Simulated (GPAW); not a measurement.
# Core-hole calculation of the V K edge in VInO4 (Cmcm), part 3 of 3

How does the V K edge of VInO4 (Cmcm) move when the bonds are compressed or stretched?

GPAW 26.7.0; X-ray absorption from dipole matrix elements to empty bands, plane-wave PAW LDA+U.

So far. Step 4 (Spectrum with FCH, V atom 3): The hole costs E(hole) − E(ground) = 5444.72 eV, and the lowest empty level of the hole cell on the spectrum's mesh lies at 3.54 eV, which puts the zero at 5448.25 eV. The tabulated edge of the element is 5465 eV. The functional and the charged cell's background leave an error in such absolute values: in the free atom LDA prices this hole 14.0 eV below PBE (computed apart), and PBE is itself good to a few eV.

**7. Cell without a hole, the energy reference**

Level of this step: plane-wave PAW DFT, LDA+U, self-consistent field (GPAW).

The cell changes for the next run, so it gets a reference energy of its own.

The cell differs from the one that the last finished run ended in (a 4.993 → 5.048 Å, b 4.993 → 5.048 Å, c 6.388 → 6.457 Å).

The input, scf.py:

```python
import numpy as np
from ase import Atoms
from ase.parallel import parprint, paropen
from gpaw import GPAW, PW, FermiDirac, Mixer, MixerDif, setup_paths
from gpaw.test import gen
setup_paths.insert(0, '.')
gen('V', name='nch1s', xcname='LDA', corehole=(1, 0, 0), write_xml=True)
from gpaw.mpi import world
world.barrier()

atoms = Atoms('In2V2O8',
    cell=[[2.82365696, -4.18381227, 0],
     [2.82365696, 4.18381227, 0],
     [0, 0, 6.45743163]],
    scaled_positions=[[0, 0, 0.5],
     [0, 0, 0],
     [0.36258, 0.63742, 0.75],
     [0.63742, 0.36258, 0.25],
     [0.262, 0.2194, 0.25],
     [0.738, 0.7806, 0.75],
     [0.2194, 0.262, 0.75],
     [0.7806, 0.738, 0.25],
     [0.7497, 0.2503, 0.4566],
     [0.2503, 0.7497, 0.9566],
     [0.2503, 0.7497, 0.5434],
     [0.7497, 0.2503, 0.0434]],
    magmoms=[0.0, 0.0, 2.0, -2.0, 0.0, 0.0, 0.0, 0.0, 0.0, 0.0, 0.0, 0.0],
    pbc=True)
atoms.calc = calc = GPAW(legacy_gpaw=True, mode=PW(500, force_complex_dtype=True), xc='LDA', setups={'V': ':d,4', 2: 'nch1s:d,4'},
    kpts={'size': (3, 3, 3), 'gamma': True}, occupations=FermiDirac(0.02),
    charge=0, mixer=MixerDif(0.05, 8, 50), maxiter=150,
    convergence={'density': 0.0001, 'eigenstates': 1e-6}, txt='scf.txt')
energy = atoms.get_potential_energy() + calc.get_reference_energy()
ef = calc.get_fermi_level()
out = dict(energy=energy, fermi=ef, forces=atoms.get_forces().tolist(), magmoms=atoms.get_magnetic_moments().tolist())
parprint(f'all-electron energy {energy:.4f} eV, Fermi level {ef:.4f} eV')
ev = np.array([[calc.get_eigenvalues(k, s) for k in range(len(calc.get_ibz_k_points()))] for s in range(calc.get_number_of_spins())])
out['homo'], out['lumo'], out['counts'] = ev[ev < ef].max(), ev[ev > ef].min(), sorted(set((ev < ef).sum((0, 2)).tolist()))
out['filled'] = (ev[:, 0] < ef).sum(1).tolist()
import json
with paropen('out.json', 'w') as f:
    json.dump(out, f)
```

Started as:

```bash
$ OMP_NUM_THREADS=1 mpirun -n 4 gpaw python scf.py
```

Numbers of over 12 decimals in the logs are rounded to 6 here.

The log of the run:

```text
Input parameters:
  convergence: {density: 0.0001,
                eigenstates: 1e-06}
  kpts: {gamma: True,
         size: (3, 3, 3)}
  maxiter: 150
  mixer: {backend: pulay,
          beta: 0.05,
          method: difference,
          nmaxold: 8,
          weight: 50}
  mode: {ecut: 500.0,
         force_complex_dtype: True,
         name: pw}
  occupations: {fixmagmom: False,
                name: fermi-dirac,
[...]
4s(2) :    -0.178072     1.003464
3p(6) :    -1.615533     0.171625
4p(0) :    -0.056085     0.989693
3d(3) :    -0.197746     0.439587
*d    :     0.802254
--------------------------------

Diagonalizing with gridspacing h=0.050

state   all-electron     PAW
-------------------------------
3s:      -2.565793    -2.566150
3p:      -1.615533    -1.616425
3d:      -0.197746    -0.198316
*f:                    0.067119
-------------------------------
all-electron energy -387513.3390 eV, Fermi level 3.3473 eV
[key lines of the parts left out:]
Converged after 23 iterations.
Dipole moment: (-0.000000, -0.000000, 0.000000) |e|*Ang
Free energy:    -86.289922
Fermi level: 3.34729
```

Elapsed: 66 s, on 4 MPI ranks of Arm Neoverse V1, shared host; peak memory 0.3 GiB.

Reference energy: -387513.339 eV with the cores included.

**8. Spectrum with FCH, V atom 3**

Shorter bonds are expected to push antibonding states and scattering resonances up, and longer ones down; the cell is scaled to test that.

Changed against the first core-hole run: volume scale from 1 to 0.94.

The input, xas.py:

```python
import numpy as np
from ase import Atoms
from ase.parallel import parprint, paropen
from gpaw import GPAW, PW, FermiDirac, Mixer, MixerDif, setup_paths
from gpaw.test import gen
setup_paths.insert(0, '.')
gen('V', name='fch1s', xcname='LDA', corehole=(1, 0, 1), write_xml=True)
from gpaw.mpi import world
world.barrier()

atoms = Atoms('In2V2O8',
    cell=[[2.82365696, -4.18381227, 0],
     [2.82365696, 4.18381227, 0],
     [0, 0, 6.45743163]],
    scaled_positions=[[0, 0, 0.5],
     [0, 0, 0],
     [0.36258, 0.63742, 0.75],
     [0.63742, 0.36258, 0.25],
     [0.262, 0.2194, 0.25],
     [0.738, 0.7806, 0.75],
     [0.2194, 0.262, 0.75],
     [0.7806, 0.738, 0.25],
     [0.7497, 0.2503, 0.4566],
     [0.2503, 0.7497, 0.9566],
     [0.2503, 0.7497, 0.5434],
     [0.7497, 0.2503, 0.0434]],
    magmoms=[0.0, 0.0, 2.0, -2.0, 0.0, 0.0, 0.0, 0.0, 0.0, 0.0, 0.0, 0.0],
    pbc=True)
atoms.calc = calc = GPAW(legacy_gpaw=True, mode=PW(500, force_complex_dtype=True), xc='LDA', setups={'V': ':d,4', 2: 'fch1s:d,4'},
    kpts={'size': (3, 3, 3), 'gamma': True}, occupations=FermiDirac(0.02),
    charge=0, mixer=MixerDif(0.05, 8, 50), maxiter=150,
    convergence={'density': 0.0001, 'eigenstates': 1e-6}, txt='scf.txt')
energy = atoms.get_potential_energy() + calc.get_reference_energy()
ef = calc.get_fermi_level()
out = dict(energy=energy, fermi=ef, forces=atoms.get_forces().tolist(), magmoms=atoms.get_magnetic_moments().tolist())
parprint(f'all-electron energy {energy:.4f} eV, Fermi level {ef:.4f} eV')
ev = np.array([[calc.get_eigenvalues(k, s) for k in range(len(calc.get_ibz_k_points()))] for s in range(calc.get_number_of_spins())])
out['homo'], out['lumo'], out['counts'] = ev[ev < ef].max(), ev[ev > ef].min(), sorted(set((ev < ef).sum((0, 2)).tolist()))
out['filled'] = (ev[:, 0] < ef).sum(1).tolist()

from ase.units import Ha
from gpaw.xas import dipole_matrix_elements
nb = int(calc.get_number_of_electrons() / 2) + 104
top, nb = nb, nb + 8 + nb // 12
nscf = calc.fixed_density(kpts={'size': (3, 3, 3), 'gamma': True}, nbands=nb,
    convergence={'bands': top, 'eigenstates': 5e-3}, maxiter=60, txt='nscf.txt')
cell = atoms.cell.array
ops = [cell.T @ U.T @ np.linalg.inv(cell.T) for U in nscf.wfs.kd.symmetry.op_scc]
filled = [50, 50]  # bands filled in the ground state, by spin
E = np.arange(-6, 34, 0.1)
fwhm = np.interp(E, [4, 25], [1.01, 3.5])
Y, X, zero, highest = 0, 0, 1e9, 1e9
for spin in range(nscf.get_number_of_spins()):
    wfs = nscf.wfs
    mine = wfs.bd.get_slice()  # this rank's bands
    A = dipole_matrix_elements(wfs.setups[2])
    eps = np.zeros((wfs.kd.nibzkpts, nb))
    d = np.zeros((3, A.shape[1], wfs.kd.nibzkpts, nb), complex)
    for kpt in wfs.kpt_u:
        if kpt.s == spin and 2 in kpt.P_ani:
            eps[kpt.k, mine] = kpt.eps_n * Ha
            d[:, :, kpt.k, mine] = (kpt.weight * wfs.nspins / 2) ** 0.5 * np.inner(A, kpt.P_ani[2])
    world.sum(eps)
    world.sum(d)
    T = np.einsum('amkn,bmkn->abkn', d, d.conj()).real
    T = sum(np.einsum('ai,ijkn,bj->abkn', R, T, R) for R in ops) / len(ops)
    empty = np.ones_like(eps, bool) & (np.arange(nb) >= filled[spin])
    zero, highest = min(zero, eps[empty].min()), min(highest, eps[:, top - 1].min())
    lines = [(eps, T, empty)] if spin == 0 else lines + [(eps, T, empty)]
for eps, T, empty in lines:
    f = np.einsum('aakn->akn', T).reshape(3, -1)
    x = eps.ravel() - zero
    w = np.interp(x, E, fwhm) / 2.35482
    g = np.exp(-0.5 * ((E[:, None] - x) / w) ** 2) / (w * (2 * np.pi) ** 0.5)
    Y = Y + (f * empty.ravel()) @ g.T
    X = X + (f * ~empty.ravel()) @ g.T
out.update(E=E.round(2).tolist(), xas=Y.tolist(), xes=X.tolist(), zero=zero, valid=highest - zero, nk=len(eps), nb=nb)
for i in range(0, len(E), 10):
    parprint(f'{E[i]:7.2f}', *(f'{v:10.3e}' for v in Y[:, i]))
import json
with paropen('out.json', 'w') as f:
    json.dump(out, f)
```

Started as:

```bash
$ OMP_NUM_THREADS=1 mpirun -n 4 gpaw python xas.py
```

The log of the run:

```text
Input parameters:
  convergence: {density: 0.0001,
                eigenstates: 1e-06}
  kpts: {gamma: True,
         size: (3, 3, 3)}
  maxiter: 150
  mixer: {backend: pulay,
          beta: 0.05,
          method: difference,
          nmaxold: 8,
          weight: 50}
  mode: {ecut: 500.0,
         force_complex_dtype: True,
         name: pw}
  occupations: {fixmagmom: False,
                name: fermi-dirac,
[...]
3s:      -3.276604    -3.276952
3p:      -2.317330    -2.318136
3d:      -0.719610    -0.720213
*f:                   -0.024991
-------------------------------
all-electron energy -382069.5383 eV, Fermi level 3.7983 eV
  -6.00  7.643e-53  1.523e-51  2.551e-52
  -5.00  1.129e-39  1.749e-38  3.682e-39
  -4.00  7.632e-29  9.144e-28  2.474e-28
  -3.00  2.392e-20  2.213e-19  7.864e-20
[...]
32.00  9.080e-07  7.761e-07  7.172e-07
  33.00  9.960e-07  8.446e-07  7.456e-07
[key lines of the parts left out:]
Converged after 20 iterations.
Dipole moment: (-0.000000, 0.541047, 0.287108) |e|*Ang
Free energy:   -125.832365
Fermi level: 3.79831
```

Wall time 2.2 min (4 MPI ranks); peak memory 0.4 GiB.

```tsv
E (eV)	first run	this run
-2.0	0.00	0.00
-1.0	0.00	0.00
0.0	0.11	0.10
1.0	2.18	2.07
2.0	1.82	2.86
3.0	0.18	0.19
4.0	0.11	0.10
5.0	0.30	0.23
6.0	0.17	0.31
7.0	0.11	0.11
8.0	0.32	0.26
9.0	0.46	0.45
10.0	0.51	0.48
11.0	0.70	0.65
12.0	0.71	0.68
13.0	0.93	0.81
14.0	1.24	1.13
15.0	1.24	1.20
16.0	1.35	1.24
17.0	1.71	1.55
18.0	2.09	1.94
19.0	2.42	2.32
20.0	2.51	2.61
21.0	2.27	2.56
22.0	1.92	2.23
23.0	1.66	1.88
24.0	1.50	1.63
25.0	1.43	1.50
26.0	1.45	1.47
27.0	1.51	1.53
28.0	1.51	1.57
29.0	1.48	1.55
30.0	1.49	1.51
31.0	1.57	1.53
32.0	1.68	1.61
```

Against the first run the r.m.s. difference is 14 %. The highest intensity below 24 eV goes from 1.5 eV (3.49) to 1.6 eV (4.20).

The photon energy of the zero moves by -0.13 eV.

**9. Reference energy of the cell**

The cell changes for the next run, so it gets a reference energy of its own.

The cell differs from the one that the last finished run ended in (a 5.048 → 5.101 Å, b 5.048 → 5.101 Å, c 6.457 → 6.525 Å).

Edit scf.py of step 7 so:

```diff
@@ -11,5 +11,5 @@
 atoms = Atoms('In2V2O8',
-    cell=[[2.82365696, -4.18381227, 0],
-     [2.82365696, 4.18381227, 0],
-     [0, 0, 6.45743163]],
+    cell=[[2.85338185, -4.22785564, 0],
+     [2.85338185, 4.22785564, 0],
+     [0, 0, 6.52540959]],
     scaled_positions=[[0, 0, 0.5],
```

Started as:

```bash
$ OMP_NUM_THREADS=1 mpirun -n 4 gpaw python scf.py
```

The log of the run:

```text
Input parameters:
  convergence: {density: 0.0001,
                eigenstates: 1e-06}
  kpts: {gamma: True,
         size: (3, 3, 3)}
  maxiter: 150
  mixer: {backend: pulay,
          beta: 0.05,
          method: difference,
          nmaxold: 8,
          weight: 50}
  mode: {ecut: 500.0,
         force_complex_dtype: True,
         name: pw}
  occupations: {fixmagmom: False,
                name: fermi-dirac,
[...]
4s(2) :    -0.178072     1.003464
3p(6) :    -1.615533     0.171625
4p(0) :    -0.056085     0.989693
3d(3) :    -0.197746     0.439587
*d    :     0.802254
--------------------------------

Diagonalizing with gridspacing h=0.050

state   all-electron     PAW
-------------------------------
3s:      -2.565793    -2.566150
3p:      -1.615533    -1.616425
3d:      -0.197746    -0.198316
*f:                    0.067119
-------------------------------
all-electron energy -387513.4065 eV, Fermi level 3.0324 eV
[key lines of the parts left out:]
Converged after 19 iterations.
Dipole moment: (-0.000000, 0.000000, -0.000000) |e|*Ang
Free energy:    -86.357414
Fermi level: 3.03242
```

It took 57 s on 4 MPI ranks; peak memory 0.28 GiB.

Reference energy: -387513.406 eV with the cores included.

**10. Spectrum with FCH, V atom 3**

Shorter bonds are expected to push antibonding states and scattering resonances up, and longer ones down; the cell is scaled to test that.

Changed against the first core-hole run: volume scale from 1 to 0.97.

Edit xas.py of step 8 so:

```diff
@@ -11,5 +11,5 @@
 atoms = Atoms('In2V2O8',
-    cell=[[2.82365696, -4.18381227, 0],
-     [2.82365696, 4.18381227, 0],
-     [0, 0, 6.45743163]],
+    cell=[[2.85338185, -4.22785564, 0],
+     [2.85338185, 4.22785564, 0],
+     [0, 0, 6.52540959]],
     scaled_positions=[[0, 0, 0.5],
@@ -42,3 +42,3 @@
 from gpaw.xas import dipole_matrix_elements
-nb = int(calc.get_number_of_electrons() / 2) + 104
+nb = int(calc.get_number_of_electrons() / 2) + 107
 top, nb = nb, nb + 8 + nb // 12
```

Started as:

```bash
$ OMP_NUM_THREADS=1 mpirun -n 4 gpaw python xas.py
```

The log of the run:

```text
Input parameters:
  convergence: {density: 0.0001,
                eigenstates: 1e-06}
  kpts: {gamma: True,
         size: (3, 3, 3)}
  maxiter: 150
  mixer: {backend: pulay,
          beta: 0.05,
          method: difference,
          nmaxold: 8,
          weight: 50}
  mode: {ecut: 500.0,
         force_complex_dtype: True,
         name: pw}
  occupations: {fixmagmom: False,
                name: fermi-dirac,
[...]
3s:      -3.276604    -3.276952
3p:      -2.317330    -2.318136
3d:      -0.719610    -0.720213
*f:                   -0.024991
-------------------------------
all-electron energy -382069.1315 eV, Fermi level 3.4253 eV
  -6.00  1.406e-52  1.489e-51  3.516e-52
  -5.00  1.833e-39  1.707e-38  4.768e-39
  -4.00  1.095e-28  8.894e-28  3.011e-28
  -3.00  3.041e-20  2.138e-19  8.989e-20
[...]
32.00  9.693e-07  8.178e-07  7.426e-07
  33.00  1.033e-06  8.967e-07  8.092e-07
[key lines of the parts left out:]
Converged after 22 iterations.
Dipole moment: (-0.000000, 0.545986, 0.289615) |e|*Ang
Free energy:   -125.425548
Fermi level: 3.42530
```

Run time: 2.4 min. Hardware: 4 MPI ranks; peak memory 0.41 GiB.

```tsv
E (eV)	first run	this run
-2.0	0.00	0.00
-1.0	0.00	0.00
0.0	0.11	0.11
1.0	2.18	2.17
2.0	1.82	2.25
3.0	0.18	0.18
4.0	0.11	0.10
5.0	0.30	0.28
6.0	0.17	0.24
7.0	0.11	0.10
8.0	0.32	0.29
9.0	0.46	0.46
10.0	0.51	0.49
11.0	0.70	0.68
12.0	0.71	0.70
13.0	0.93	0.86
14.0	1.24	1.19
15.0	1.24	1.22
16.0	1.35	1.30
17.0	1.71	1.64
18.0	2.09	2.02
19.0	2.42	2.38
20.0	2.51	2.58
21.0	2.27	2.42
22.0	1.92	2.06
23.0	1.66	1.75
24.0	1.50	1.56
25.0	1.43	1.46
26.0	1.45	1.46
27.0	1.51	1.52
28.0	1.51	1.54
29.0	1.48	1.51
30.0	1.49	1.49
31.0	1.57	1.54
32.0	1.68	1.64
```

The scaled spectrum changes by 6 % r.m.s. The highest intensity below 24 eV goes from 1.5 eV (3.49) to 1.5 eV (3.82).

The photon energy of the zero moves by -0.06 eV.

**11. The volumes side by side**

```tsv
volume	nearest distance (Å)	shift of the zero (eV)	maximum 1 (eV above own zero)	maximum 2 (eV above own zero)	maximum 3 (eV above own zero)
0.91	1.614	-0.21	1.7	5.9	20.8
0.94	1.632	-0.13	1.6	5.7	20.4
0.97	1.649	-0.06	1.5	5.4	20.0
1	1.666	+0.00	1.5	5.2	19.7
```

The curves, each shifted by its zero's change so that they share one photon-energy axis, counted from the zero at V × 1:

```tsv
E (eV)	V × 0.91	V × 0.94	V × 0.97	V × 1
-2.0	0.00	0.00	0.00	0.00
-1.0	0.01	0.00	0.00	0.00
0.0	0.20	0.16	0.13	0.11
1.0	3.06	2.70	2.43	2.18
2.0	2.26	2.13	1.96	1.82
3.0	0.17	0.17	0.18	0.18
4.0	0.10	0.10	0.11	0.11
5.0	0.24	0.27	0.29	0.30
6.0	0.32	0.28	0.22	0.17
7.0	0.13	0.11	0.11	0.11
8.0	0.28	0.29	0.30	0.32
9.0	0.45	0.46	0.46	0.46
10.0	0.50	0.49	0.50	0.51
11.0	0.63	0.67	0.69	0.70
12.0	0.69	0.68	0.70	0.71
13.0	0.83	0.85	0.88	0.93
14.0	1.10	1.16	1.20	1.24
15.0	1.14	1.20	1.22	1.24
16.0	1.22	1.27	1.31	1.35
17.0	1.57	1.60	1.66	1.71
18.0	1.95	1.99	2.04	2.09
19.0	2.30	2.37	2.40	2.42
20.0	2.61	2.62	2.58	2.51
21.0	2.64	2.53	2.40	2.27
22.0	2.33	2.18	2.04	1.92
23.0	1.95	1.84	1.74	1.66
24.0	1.69	1.61	1.55	1.50
25.0	1.57	1.49	1.46	1.43
26.0	1.52	1.48	1.46	1.45
27.0	1.52	1.54	1.52	1.51
28.0	1.54	1.58	1.54	1.51
29.0	1.55	1.55	1.51	1.48
30.0	1.54	1.51	1.49	1.49
31.0	1.55	1.53	1.55	1.57
32.0	1.63	1.62	1.65	1.68
```

**12. Outcome**

* absorber and edge: V K, atom 3 of the ground-state input (counted from 1)
* surroundings: 2 O at 1.67 Å and 2 O at 1.79 Å (distorted tetrahedral, site symmetry m2m)
* highest intensity below 24 eV: 1.5 eV above the zero, height 3.49
* photon energy of the zero (spin-polarised hole, raw): 5448.3 eV (LDA puts this hole about 14 eV below PBE, itself good to a few eV)

What this shows: From V × 0.91 to V × 1 the nearest distance grows by 0.052 Å and the zero moves by +0.21 eV. Above their own zero, the maxima move from 1.7 to 1.5 eV, from 5.9 to 5.2 eV and from 20.8 to 19.7 eV. The one highest in energy moves most, in the direction that the rule ΔE·R² ≈ constant for scattering resonances gives. The meshes differ between volumes, which adds to the changes. The V K edge of atom 3, with 2 O at 1.67 Å and 2 O at 1.79 Å (distorted tetrahedral, site symmetry m2m), has its highest intensity of the first 24 eV at 1.5 eV above the zero, near 5450 eV in photon energy (LDA puts this hole about 14 eV below PBE, itself good to a few eV), 3.5 times the mean level of the first 20 eV (Gaussian full width 1.01 eV up to 4 eV, rising linearly to 3.5 eV at 25 eV). At the V K edge of atom 3 polarisation matters most near 1.6 eV, where the curves differ by 4.6 on this scale. The hole lies in one spin channel, while the script sums the empty states of both and takes the lower zero; where the two channels are split, this blurs and shifts the curve. Quadrupole 1s→3d transitions, which feed the pre-edge, are not in the dipole spectrum. The starting moments shrank to 0.00 μB or less, so this is hardly a magnetic state. The holes are only 5.2 Å apart, so the shape is probably not converged with cell size; no larger cell was run here. The mesh is coarse (0.44 Å⁻¹ between points), so small maxima may be mesh ripples. Lifetime broadening is put in by hand, and intensities beyond about 20 eV depend on it and on the partial waves. The structure is a published determination, not relaxed.

[Banner, clock and machine lines of the logs are left out without a mark of their own.]

[Logs are printed without paths, hosts, clocks, repeated set-up lines and the standing remarks that a program may print on its own settings, such as how far it seeks lower states.]

[Hosts, paths, dates, database ids (printed as entryN), source tags and the programs' standing remarks are cut or masked in the printed files.]

[Lists of maxima count a maximum above −3 eV only where it reaches 4 % of the highest in the window and stands out from its surroundings by 2 % of it (1.5 % where it reaches 55 %); shoulders and weaker maxima are passed over, and of the rest the first, up to two pre-edge ones and the few strongest are named.]
